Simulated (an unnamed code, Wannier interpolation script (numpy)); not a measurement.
# In: Hall response at cheaper and tighter settings, part 2 of 2

Cheaper and tighter settings are run for In. Which results move, and what do they cost?

unnamed code; PBE, plane waves, spinors with spin–orbit coupling; Wannier interpolation.

So far. Step 8 (The state with spin–orbit coupling, the unnamed code): Against the run before, the free energy moves by -13 meV an atom.

**9. The Wannier set**

Level of this step: PBE plane-wave DFT on spinors with spin-orbit coupling, PAW potentials; Wannier functions (unnamed code).

The Wannier step is made anew for this run.

Trial orbitals: In 5s and In 5p (8 spinor functions). The windows are counted from the Fermi energy of the run before: outer to 15.9 eV above it, frozen to 1.4 eV.

Input file input.yaml:

```yaml
crystal:
  lattice:
    - [-1.62547, 1.62547, 2.4737]
    - [1.62547, -1.62547, 2.4737]
    - [1.62547, 1.62547, -2.4737]
  atoms:
    - { symbol: In, position: [0.0, 0.0, 0.0] }
kpoints:
  mp_grid: { grid: [11, 11, 11] }
scf:
  occupations: { method: fermi_dirac, width: 0.05 }
  n_extra_bands: 7
  max_iter: 120
hamiltonian:
  xc: pbe
magnetization:
  noncollinear: true
  spin_orbit: true
checkpoint:
  read: ck
output:
  wannier:
    kmesh: [7, 7, 7]
    projections: [{ species: In, l: s, shell: 5 }, { species: In, l: p, shell: 5 }]
    seedname: w
    disentanglement: { window: [0.57, 26.23], frozen_window: [0.57, 11.66] }
```

Command:

```
$ dft run input.yaml --threads 2 --pin off --max-ram 5120MiB --backend cpu --events-out ev --progress --plain --runs-dir out
```

Numbers of over 12 decimals in the logs are rounded to 6 here.

What it wrote:

```text
[...]
Crystal: 1 atoms, lattice volume = 26.144 Å³
Basis set: ecut = 420 eV, 533 PW (Γ)
Bands: 20, of which v1, the nominal top of the filled ones, is band 13 counted from 1 (12 counted from 0)
Symmetry: 16 space group operations + 16 with time reversal
[...]
k-points: 126 of 1331
Projection manifold: j_resolved (fully-relativistic pseudo-atomic orbitals)
[...]
k-point 0: bands = [... 9 lower, -3.8799, 0.7222, 0.7222, 20.2294, 20.2294, 21.0942, 21.0942, 21.2255, ... 3 higher]
  k-point 1: bands = [... 9 lower, -3.8866, 0.9753, 0.9753, 19.1111, 19.1111, 19.7802, 19.7802, 20.0905, ... 3 higher]
  k-point 2: bands = [... 9 lower, -3.8798, 1.7424, 1.7424, 17.2228, 17.2228, 17.7979, 17.7979, 18.4325, ... 3 higher]
  k-point 125: bands = [... 9 lower, -3.6784, 7.4319, 7.4319, 7.7374, 7.7374, 13.6312, 13.6312, 15.1609, ... 3 higher]
[key lines of the parts left out:]
SCF converged after 3 iterations
Magnetization: |M| = 0.0000 μB,  M = (+0.0000, +0.0000, +0.0000) μB
Free energy (F): -5599.757107 eV
Fermi energy:    10.296399 eV
```

It took 17 s on 2 threads of Arm Neoverse V1, shared host; peak memory 0.58 GiB; 32 s of CPU time.

The run warns that some states missed the solver's threshold; the test on the path below shows whether that reached the model.

The run wrote the overlaps, projections and energies for the next step.

**10. Interpolation on dense meshes**

The script again builds its own model from the overlaps and sums it.

Input file berry.in:

```
seed = w
model = projections
fermi_energy = 10.29639
temperature = 300
threads = 2
electrons = 3
meshes = 35 35 35  84 84 84  119 119 119
reduce_mesh = true
outer_window = 0.57 25.53
frozen_window = 0.57 12.57
subspace_iterations = 15
spread_steps = 150
start = atomic
broadening = 0.1
bands_file = bands.tsv
path = 0 0 0  -0 0 0.5  0.25 0.25 0.25  0 0.5 -0  0 0 0  0.5 0.5 -0.5
check_window = 1.5
```

Command:

```
$ python berry.py berry.in
```

What it wrote:

```text
Wannier interpolation of Berry-phase quantities

 bands 28, functions 8, k-points 343 (7 7 7), neighbours 10
 states in the outer window: 10 to 16; frozen: 2 to 6
 subspace: Omega_I = 14.2032 A^2 after 15 iterations; least singular value of the projections 2.97e-01; spread descent 15 steps; share on the trial orbitals 0.9933
 total spread 21.6813 A^2
   n      centre (A)                     spread (A^2)
   1    0.0000    0.0000    0.0000     2.0263
   2    0.0000    0.0000    0.0000     2.0263
   3    0.0000    0.0000    0.0000     2.9933
   4    0.0000    0.0000    0.0000     2.9933
   5    0.0000    0.0000    0.0000     2.9105
   6    0.0000    0.0000    0.0000     2.9105
[...]
sums are averaged over 32 operations of the point group (16 with time reversal)
 Fermi level of the model for 3 electrons at 300 K: 10.2572 eV (-39 meV from the typed one)

 bands on the path within 1.5 eV of the Fermi level: miss against the run's own, r.m.s. 38.8 meV, largest 111 meV (164 levels)
 model ready after 4 s

 anomalous Hall conductivity at the Fermi level (S/cm)
   mesh            T = 0: yz          zx          xy    |  T: yz          zx          xy       seconds   points summed
   35   35   35          0.0         0.0         0.0  |         0.0         0.0         0.0       2.4     42875
   84   84   84          0.0         0.0         0.0  |         0.0         0.0         0.0       3.1     55909
  119  119  119          0.0         0.0         0.0  |         0.0         0.0         0.0       7.5    138915
 mesh 35 35 35: spin Hall z:xy x:yz y:zx     -54.0    -174.0    -169.1; orbital     805.5    2035.0     920.6; Nernst   0.000   0.000   0.000
 mesh 84 84 84: spin Hall z:xy x:yz y:zx     -61.6    -176.0    -171.5; orbital     790.4    2057.3     907.9; Nernst   0.000   0.000   0.000
 mesh 119 119 119: spin Hall z:xy x:yz y:zx     -61.3    -175.8    -171.2; orbital     790.6    2057.0     907.9; Nernst   0.000   0.000   0.000
 largest part removed by the averaging on the shifted mesh 35 35 35 (noise of model and mesh): ahc 0, shc 3, ohc 17

 at the Fermi level, T = 300 K: states below 3.000, density of states 0.406 /eV a cell
[...]
plasma energies xx yy zz (eV):   10.319   10.319   10.454
[...]
spin Hall conductivity ((hbar/e) S/cm); rows current, columns field
   x         0.0        0.0        0.0
             0.0        0.0     -175.8
             0.0      171.2        0.0
   y         0.0        0.0      175.8
             0.0        0.0        0.0
          -171.2        0.0        0.0
   z         0.0      -61.3        0.0
            61.3        0.0        0.0
             0.0        0.0        0.0
 orbital (atom-centred) Hall conductivity ((hbar/e) S/cm); rows current, columns field
   x         0.0        0.0        0.0
             0.0        0.0     2057.0
             0.0     -907.9        0.0
   y         0.0        0.0    -2057.0
             0.0        0.0        0.0
           907.9        0.0        0.0
   z         0.0      790.6        0.0
          -790.6        0.0        0.0
             0.0        0.0        0.0
[...]
done after 17 s
```

It took 17 s on 2 threads; peak memory 0.25 GiB; 32 s of CPU time.

Counting electrons on the dense mesh moves the Fermi energy by -39 meV from the typed one; the mesh and smearing of the self-consistent run and the miss of the model all enter. All sums of the script use the moved value.

The model follows the run's bands within 1.5 eV of the Fermi energy to 39 meV r.m.s. and 111 meV at worst, inside the 50 and 400 meV that were set as limits.

On the meshes from coarse to fine the spin Hall component z:xy at 300 K reads -54, -62 and -61 (hbar/e) S/cm. The last step changes it by under 1 %.

**11. Trends**

| run | spin Hall conductivity ((hbar/e) S/cm) | miss along the path near the Fermi energy, r.m.s. (eV) | core-minutes |
| --- | --- | --- | --- |
| 420 eV, SCF 9×9×9, Wannier 6×6×6 | -124 | 0.0238 | 1.2 |
| 420 eV, SCF 11×11×11, Wannier 7×7×7 | -61 | 0.0388 | 1.4 |

The runs together, line y:zx. The spin Hall conductivity, y:zx by shift of the Fermi energy, zero at the neutral filling; values in (hbar/e) S/cm:

| shift of the Fermi energy (eV) | 420 eV, SCF 9×9×9, Wannier 6×6×6 | 420 eV, SCF 11×11×11, Wannier 7×7×7 |
| --- | --- | --- |
| -1.50 | -7.6 | -12 |
| -1.40 | -19.8 | -38.5 |
| -1.30 | -24 | -28.5 |
| -1.20 | -31.5 | -32.9 |
| -1.10 | -45.5 | -43.1 |
| -1.00 | -71.9 | -60.6 |
| -0.90 | -120 | -89.6 |
| -0.80 | -189 | -134 |
| -0.65 | -265 | -220 |
| -0.55 | -270 | -251 |
| -0.45 | -271 | -261 |
| -0.35 | -281 | -268 |
| -0.25 | -294 | -260 |
| -0.15 | -282 | -228 |
| -0.05 | -255 | -190 |
| 0.00 | -239 | -171 |
| 0.05 | -219 | -153 |
| 0.15 | -171 | -123 |
| 0.25 | -135 | -102 |
| 0.35 | -113 | -85 |
| 0.45 | -97.9 | -73.5 |
| 0.55 | -87.9 | -65.9 |
| 0.65 | -80.6 | -60.7 |
| 0.80 | -73.3 | -55 |
| 0.90 | -69.8 | -51.4 |
| 1.00 | -67.3 | -47.4 |
| 1.10 | -65.2 | -42.4 |
| 1.20 | -63.6 | -37.2 |
| 1.30 | -62.4 | -31.7 |
| 1.40 | -61.4 | -26.5 |
| 1.50 | -60.5 | -22 |

**12. Outcome**

```yaml
spin_hall_conductivity_z_xy_420_ev_scf_9x9x9_wannier_6x6x6: -124 (hbar/e) S/cm
spin_hall_conductivity_z_xy_420_ev_scf_11x11x11_wannier_7x7x7: -61 (hbar/e) S/cm
```

In words: Runs whose values don't stand are left out. From the first to the last of the runs compared the spin Hall conductivity goes from -124 to -61 (hbar/e) S/cm, at 1.2 times the cost; the last two still differ by 63, so even the tightest is not shown to be converged. Only the intrinsic part is computed; wherever there are carriers, scattering adds side-jump and skew parts of either sign.

[Logs and program files are shortened in this print: banners, set-up blocks, solver, clock and traceback lines can be left out without a mark of their own.]

[Logs are printed without paths, hosts, clocks, repeated set-up lines and the standing remarks that a program may print on its own settings, such as how far it seeks lower states.]

[Hosts, paths, dates, database ids (printed as entryN), source tags and the programs' standing remarks are cut or masked in the printed files.]

[Where a cell is said to come from a database of computed structures, the database is the Materials Project.]

[Lattice constants of own cells that a recipe calls measured were typed without a cited source.]
